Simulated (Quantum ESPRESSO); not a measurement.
# Carriers in GaN (4H polytype, cell built by hand)

Wanted: the gap, valleys, effective masses and constant-relaxation-time transport of GaN (4H polytype, cell built by hand).

Calculated with Quantum ESPRESSO 7.5; DFT PBEsol, scalar-relativistic, plane waves, GBRV ultrasoft pseudopotentials.

Experimental background.

For GaN, wurtzite (bulk w-GaN, literature), “Vacancy defect in bulk and at (10overline10) surface of GaN: A combined first-principles theoretical and experimental analysis” (2017, arxiv:1710.05670) quotes earlier work: lattice constant a (a, Expt. column of Table I) 3.189 Å.

For GaN, wurtzite (literature experimental value, sample not described, 2 K), “On the origin of Blue Luminescence in Mg doped GaN” (2017, arxiv:1708.04036) quotes earlier work: band gap (band gap at 2 K) 3.51 eV [Literature value quoted for comparison without method or sample details; may be an …].

For GaN, wurtzite (literature value used as model input), “Temperature dependent photon emission spectra of free excitons in phonon field of GaN” (2005, arxiv:cond-mat/0501724) quotes earlier work: effective mass (electron effective mass, quoted measured value) 0.2 m0 [literature value quoted in passing as well measured; method, direction and temperature …].

Most raw output is cut from this account.

## 1. The starting structure

It takes space group P6_3mc (No. 186, hexagonal). Conventional cell: a = 3.189 Å, b = 3.189 Å, c = 10.415 Å, α = 90.00°, β = 90.00°, γ = 120.00°. Ga has 4 N at 1.95 Å nearest. Nearest to Ga lie 4 N at 1.95 Å. N has 4 Ga at 1.95 Å nearest. Nearest to N lie 4 Ga at 1.95 Å. Farther neighbours and most contacts between anions are not listed.

## 2. A first look on a coarse mesh

A cheap first run: it tells metal from semiconductor and sets the mesh and the occupations of what follows.

probe.in reads:

```
&CONTROL
  calculation = 'scf'
  prefix      = 'x'
  outdir      = './tmp'
  pseudo_dir  = './pseudo'
  tprnfor     = .true.
  tstress     = .true.
  verbosity   = 'high'
/
&SYSTEM
  ibrav       = 0
  nat         = 8
  ntyp        = 2
  ecutwfc     = 45.0
  ecutrho     = 270.0
  occupations = 'smearing'
  smearing    = 'gaussian'
  degauss     = 0.01
/
&ELECTRONS
  conv_thr         = 1.0d-07
  mixing_beta      = 0.7
  electron_maxstep = 100
/
ATOMIC_SPECIES
 Ga     69.7230  Ga.upf
 N      14.0070  N.upf
CELL_PARAMETERS angstrom
     3.189000000    0.000000000    0.000000000
    -1.594500000    2.761755000    0.000000000
     0.000000000    0.000000000   10.415230000
ATOMIC_POSITIONS crystal
 Ga     0.666667000   0.333333000   0.000000000
 Ga     0.000000000   0.000000000   0.250000000
 Ga     0.333333000   0.666667000   0.500000000
 Ga     0.000000000   0.000000000   0.750000000
 N      0.666667000   0.333333000   0.187500000
 N      0.000000000   0.000000000   0.437500000
 N      0.333333000   0.666667000   0.687500000
 N      0.000000000   0.000000000   0.937500000
K_POINTS automatic
 6 6 2 0 0 0
```

Run with:

```bash
OMP_NUM_THREADS=1 mpirun -n 4 pw.x -nk 4 -in probe.in > probe.out
```

It took 18 s on 4 MPI ranks of Arm Neoverse V1, shared host; peak memory 0.12 GiB; 72 s of CPU time.

A gap read on the k-mesh alone can miss the band edges.

This step gave:

```
free energy                  : -23683.1163 eV
energy per atom              : -2960.3895 eV
volume per atom              : 11.47 Å³
pressure                     : -1.930 GPa
gap on the ground-state mesh : 1.744 eV
```

Force by atom:

| atom | x (eV/Å) | y (eV/Å) | z (eV/Å) | size |
| --- | --- | --- | --- | --- |
| Ga1 | 0.0000 | 0.0000 | 0.0012 | 0.0012 |
| Ga2 | 0.0000 | 0.0000 | -0.0762 | 0.0762 |
| Ga3 | 0.0000 | 0.0000 | 0.0012 | 0.0012 |
| Ga4 | 0.0000 | 0.0000 | -0.0762 | 0.0762 |
| N5 | 0.0000 | 0.0000 | 0.0536 | 0.0536 |
| N6 | 0.0000 | 0.0000 | 0.0214 | 0.0214 |
| N7 | 0.0000 | 0.0000 | 0.0536 | 0.0536 |
| N8 | 0.0000 | 0.0000 | 0.0214 | 0.0214 |

The cell starts stretched (-1.9 GPa), and the mesh shows a gap of 1.74 eV.

## 3. Relaxation

Band edges move by tens of meV for each per cent of volume, so cell and ions are relaxed before anything is read from the bands.

relax.in reads:

```
&CONTROL
  calculation   = 'vc-relax'
  prefix        = 'x'
  outdir        = './tmp'
  pseudo_dir    = './pseudo'
  tprnfor       = .true.
  tstress       = .true.
  forc_conv_thr = 2.0d-05
  etot_conv_thr = 1.0d-07
  nstep         = 40
/
&SYSTEM
  ibrav       = 0
  nat         = 8
  ntyp        = 2
  ecutwfc     = 45.0
  ecutrho     = 270.0
  occupations = 'fixed'
  nbnd        = 50
/
&ELECTRONS
  conv_thr         = 1.0d-11
  mixing_beta      = 0.7
  electron_maxstep = 100
/
&IONS
/
&CELL
  press_conv_thr = 0.1
/
ATOMIC_SPECIES
 Ga     69.7230  Ga.upf
 N      14.0070  N.upf
CELL_PARAMETERS angstrom
     3.189000000    0.000000000    0.000000000
    -1.594500000    2.761755000    0.000000000
     0.000000000    0.000000000   10.415230000
ATOMIC_POSITIONS crystal
 Ga     0.666667000   0.333333000   0.000000000
 Ga     0.000000000   0.000000000   0.250000000
 Ga     0.333333000   0.666667000   0.500000000
 Ga     0.000000000   0.000000000   0.750000000
 N      0.666667000   0.333333000   0.187500000
 N      0.000000000   0.000000000   0.437500000
 N      0.333333000   0.666667000   0.687500000
 N      0.000000000   0.000000000   0.937500000
K_POINTS automatic
 9 9 4 0 0 0
```

Run with:

```bash
OMP_NUM_THREADS=1 mpirun -n 4 pw.x -nk 4 -in relax.in > relax.out
```

Run time: 4.1 min. Hardware: 4 MPI ranks; peak memory 0.13 GiB; 16 min of CPU time.

Relaxation path:

| step | energy less that of the first step (eV) | largest force (eV/Å) | volume (Å³) |
| --- | --- | --- | --- |
| 1 | 0.0000 | 0.0748 | 91.73 |
| 2 | -0.0054 | 0.0345 | 90.88 |
| 3 | -0.0054 | 0.0184 | 90.84 |
| 4 | -0.0055 | 0.0057 | 90.83 |
| 5 | -0.0055 | 0.0036 | 90.84 |
| 6 | -0.0055 | 0.0010 | 90.85 |
| 7 | -0.0055 | 0.0006 | 90.85 |
| 8 | -0.0055 | 0.0003 | 90.85 |
| 9 | -0.0010 | 0.0003 | 90.85 |

| conventional cell, symmetrised | before | after | change |
| --- | --- | --- | --- |
| a (Å) | 3.189 | 3.180 | -0.3 % |
| b (Å) | 3.189 | 3.180 | -0.3 % |
| c (Å) | 10.415 | 10.374 | -0.4 % |
| volume (Å³/atom) | 11.47 | 11.36 | -1.0 % |

This step gave:

```yaml
free_energy: -23683.1273 eV
energy_per_atom: -2960.3909 eV
volume_per_atom: 11.36 Å³
pressure: -0.02167 GPa
gap_on_the_ground_state_mesh: 1.816 eV
```

The cell shrank by 1.0 % in volume.

## 4. Ground state

The self-consistent density of the unstrained cell, on which its band runs build.

scf.in reads:

```
&CONTROL
  calculation = 'scf'
  prefix      = 'x'
  outdir      = './tmp'
  pseudo_dir  = './pseudo'
  tprnfor     = .true.
  tstress     = .true.
/
&SYSTEM
  ibrav       = 0
  nat         = 8
  ntyp        = 2
  ecutwfc     = 45.0
  ecutrho     = 270.0
  occupations = 'fixed'
  nbnd        = 50
/
&ELECTRONS
  conv_thr         = 1.0d-12
  mixing_beta      = 0.7
  electron_maxstep = 100
/
ATOMIC_SPECIES
 Ga     69.7230  Ga.upf
 N      14.0070  N.upf
CELL_PARAMETERS angstrom
     3.179877514    0.000000000    0.000000000
    -1.589938757    2.753854708    0.000000000
     0.000000000    0.000000000   10.374383740
ATOMIC_POSITIONS crystal
 Ga     0.666666667   0.333333333  -0.000055370
 Ga     0.000000000   0.000000000   0.249673465
 Ga     0.333333333   0.666666667   0.499944630
 Ga     0.000000000   0.000000000   0.749673465
 N      0.666666667   0.333333333   0.187770782
 N      0.000000000   0.000000000   0.437611123
 N      0.333333333   0.666666667   0.687770782
 N      0.000000000   0.000000000   0.937611123
K_POINTS automatic
 9 9 4 0 0 0
```

Run with:

```bash
OMP_NUM_THREADS=1 mpirun -n 4 pw.x -nk 4 -in scf.in > scf.out
```

It took 44 s on 4 MPI ranks; peak memory 0.13 GiB.

This step gave:

```yaml
pressure: -0.02267 GPa
```

At this level the gap is 1.82 eV on the k-mesh of the self-consistent run, which can miss the band edges.

## 5. Bands over the whole zone

A mesh of 18×18×6 points at fixed density shows where the extrema lie and feeds the interpolation.

nscf.in, as its differences from scf.in of step 4:

```diff
@@ -1,3 +1,4 @@
 &CONTROL
-  calculation = 'scf'
+  verbosity = 'high'
+  calculation = 'nscf'
   prefix      = 'x'
@@ -5,6 +6,5 @@
   pseudo_dir  = './pseudo'
-  tprnfor     = .true.
-  tstress     = .true.
 /
 &SYSTEM
+  nbnd = 62
   ibrav       = 0
@@ -15,5 +15,6 @@
   occupations = 'fixed'
-  nbnd        = 50
 /
 &ELECTRONS
+  diago_full_acc = .true.
+  diago_thr_init = 1.0d-9
   conv_thr         = 1.0d-12
@@ -39,2 +40,2 @@
 K_POINTS automatic
- 9 9 4 0 0 0
+ 18 18 6 0 0 0
```

Run with:

```bash
OMP_NUM_THREADS=1 mpirun -n 4 pw.x -nk 4 -in nscf.in > nscf.out
```

Run time: 1.8 min. Hardware: 4 MPI ranks; peak memory 0.09 GiB.

This step gave:

- gap on the band mesh: 1.816 eV

## 6. Bands along a path

Eigenvalues along a path through the zone show the dispersion between the points of the mesh.

A path through the symmetry points, for the eye.

bands.in, as its differences from nscf.in of step 5:

```diff
@@ -2,3 +2,3 @@
   verbosity = 'high'
-  calculation = 'nscf'
+  calculation = 'bands'
   prefix      = 'x'
@@ -39,3 +39,12 @@
  N      0.000000000   0.000000000   0.937611123
-K_POINTS automatic
- 18 18 6 0 0 0
+K_POINTS crystal
+ 75
+   0.000000000  0.000000000  0.000000000 1
+   0.062500000  0.000000000  0.000000000 1
+   0.125000000  0.000000000  0.000000000 1
+   0.187500000  0.000000000  0.000000000 1
+   0.250000000  0.000000000  0.000000000 1
+   0.312500000  0.000000000  0.000000000 1
+   0.375000000  0.000000000  0.000000000 1
+   0.437500000  0.000000000  0.000000000 1
+      [... 67 more points cut here ...]
```

Run with:

```bash
OMP_NUM_THREADS=1 mpirun -n 4 pw.x -nk 4 -in bands.in > bands.out
```

Run time: 55 s. Hardware: 4 MPI ranks; peak memory 0.09 GiB.

The electronic bands at the labelled points (eV, zero at the Fermi or highest occupied level of the dense run; v1 is the highest filled band, c1 the lowest empty one):

| point | v4 | v3 | v2 | v1 | c1 | c2 | c3 | c4 |
| --- | --- | --- | --- | --- | --- | --- | --- | --- |
| Γ | -0.52 | -0.02 | 0.00 | 0.00 | 1.82 | 3.99 | 4.30 | 4.41 |
| halfway | -1.31 | -1.29 | -0.63 | -0.50 | 4.15 | 5.01 | 5.04 | 6.35 |
| M | -1.95 | -1.90 | -1.31 | -1.00 | 3.67 | 3.98 | 5.28 | 5.67 |
| halfway | -2.39 | -2.08 | -1.63 | -1.56 | 4.58 | 5.12 | 6.56 | 6.61 |
| K | -3.05 | -2.21 | -2.21 | -1.52 | 5.85 | 5.85 | 6.35 | 6.79 |
| halfway | -1.93 | -1.68 | -1.19 | -0.74 | 4.84 | 5.41 | 5.56 | 6.78 |
| Γ | -0.52 | -0.02 | 0.00 | 0.00 | 1.82 | 3.99 | 4.30 | 4.41 |
| halfway | -0.34 | -0.34 | -0.04 | -0.04 | 2.25 | 3.64 | 4.40 | 4.42 |
| A | -0.16 | -0.16 | -0.16 | -0.16 | 2.98 | 2.98 | 4.44 | 4.44 |
| halfway | -1.01 | -1.01 | -0.75 | -0.75 | 4.36 | 4.36 | 5.79 | 5.79 |
| L | -1.92 | -1.92 | -1.30 | -1.30 | 4.29 | 4.29 | 5.08 | 5.08 |
| halfway | -2.53 | -2.53 | -1.60 | -1.60 | 5.11 | 5.11 | 6.12 | 6.12 |
| H | -2.24 | -2.24 | -1.97 | -1.97 | 5.41 | 5.41 | 7.15 | 7.15 |
| halfway | -1.57 | -1.57 | -0.87 | -0.87 | 4.89 | 4.89 | 6.34 | 6.34 |
| A | -0.16 | -0.16 | -0.16 | -0.16 | 2.98 | 2.98 | 4.44 | 4.44 |
| jump to L | -1.92 | -1.92 | -1.30 | -1.30 | 4.29 | 4.29 | 5.08 | 5.08 |
| halfway | -2.01 | -1.62 | -1.51 | -1.08 | 3.89 | 4.16 | 5.20 | 5.44 |
| M | -1.95 | -1.90 | -1.31 | -1.00 | 3.67 | 3.98 | 5.28 | 5.67 |
| jump to H | -2.24 | -2.24 | -1.97 | -1.97 | 5.41 | 5.41 | 7.15 | 7.15 |
| halfway | -2.79 | -2.08 | -2.08 | -1.73 | 5.59 | 5.59 | 6.59 | 7.13 |
| K | -3.05 | -2.21 | -2.21 | -1.52 | 5.85 | 5.85 | 6.35 | 6.79 |

On this path the gap is direct, 1.82 eV, with the valence top at Γ and the conduction bottom at Γ.

## 7. Curvature at the band edges

Central differences along 13 directions give the curvature at each extremum. Two step lengths are used, which the caption names.

bands.in, as its differences from that of step 6:

```diff
@@ -40,11 +40,11 @@
 K_POINTS crystal
- 75
+ 106
    0.000000000  0.000000000  0.000000000 1
-   0.062500000  0.000000000  0.000000000 1
-   0.125000000  0.000000000  0.000000000 1
-   0.187500000  0.000000000  0.000000000 1
-   0.250000000  0.000000000  0.000000000 1
-   0.312500000  0.000000000  0.000000000 1
-   0.375000000  0.000000000  0.000000000 1
-   0.437500000  0.000000000  0.000000000 1
-      [... 67 more points cut here ...]
+   0.004048746 -0.002024373  0.000000000 1
+   0.000000000  0.003506317  0.000000000 1
+   0.000000000  0.000000000  0.013209076 1
+   0.002862896  0.001047893  0.000000000 1
+   0.002862896 -0.003910788  0.000000000 1
+   0.002862896 -0.001431448  0.009340227 1
+   0.002862896 -0.001431448 -0.009340227 1
+      [... 98 more points cut here ...]
```

Elapsed: 76 s, on 4 MPI ranks; peak memory 0.09 GiB.

Numbers from this step:

```yaml
gap: 1.816 eV
least_direct_gap_at_the_extrema: 1.816 eV
```

Principal masses from central differences at 0.008 and 0.03 1/Å; none where several bands meet, where no mass tensor could be fitted or where the gap at the point is too small for a parabola; 0.04 and 0.08 1/Å away from Γ, extrapolated to zero step, since the plane-wave count jumps with k. Band extrema:

| band | point | k1 | k2 | k3 | valleys in the zone | degeneracy | E - E_VBM (eV) | direct gap there (eV) | m1 (m_e) | m2 (m_e) | m3 (m_e) | DOS mass of one valley (m_e) | conductivity mass (m_e) | non-parabolicity (1/eV) |
| --- | --- | --- | --- | --- | --- | --- | --- | --- | --- | --- | --- | --- | --- | --- |
| conduction | Γ | 0 | 0 | 0 | 1 | 1 | 1.816 | 1.816 | 0.158 | 0.166 | 0.166 | 0.163 | 0.163 | - |
| valence | Γ | 0 | 0 | 0 | 1 | 2 | 0 | 1.816 | - | - | - | - | - | - |

Cartesian directions of the cell. Directional masses, by row:

| band | point | branch from the edge | offset from the edge (eV) | m along 100 (m_e) | m along 010 (m_e) | m along 001 (m_e) | m along 110 (m_e) | m along 101 (m_e) | m along 011 (m_e) | m along 111 (m_e) |
| --- | --- | --- | --- | --- | --- | --- | --- | --- | --- | --- |
| conduction | Γ | 1 | 0 | 0.166 | 0.166 | 0.158 | 0.166 | 0.162 | 0.162 | 0.163 |
| valence | Γ | 1 | 0 | 2.21 | 2.24 | 2 | 2.23 | 2.1 | 2.11 | 2.15 |
| valence | Γ | 2 | 0 | 0.158 | 0.158 | 2 | 0.158 | 0.3 | 0.3 | 0.232 |
| valence | Γ | 3 | 0.0235 | 1.01 | 1.01 | 0.137 | 1.01 | 0.247 | 0.247 | 0.342 |

The band alignment (eV, zero at the valence-band maximum):

|  | energy (eV) |
| --- | --- |
| conduction Γ | 1.82 |
| valence Γ | 0.00 |
| valence Γ | 0.00 |
| valence Γ | -0.02 |

The refined gap is 1.816 eV, within a few meV of the value on the ground-state mesh.

[end of part 1 of 2]

[Launcher and loader lines and one remark on files are left out of these logs.]

[Logs are printed without paths, hosts, clocks, repeated set-up lines and the standing remarks that a program may print on its own settings, such as how far it seeks lower states.]

[Hosts, paths, dates, database ids (printed as entryN), source tags and the programs' standing remarks are cut or masked in the printed files.]
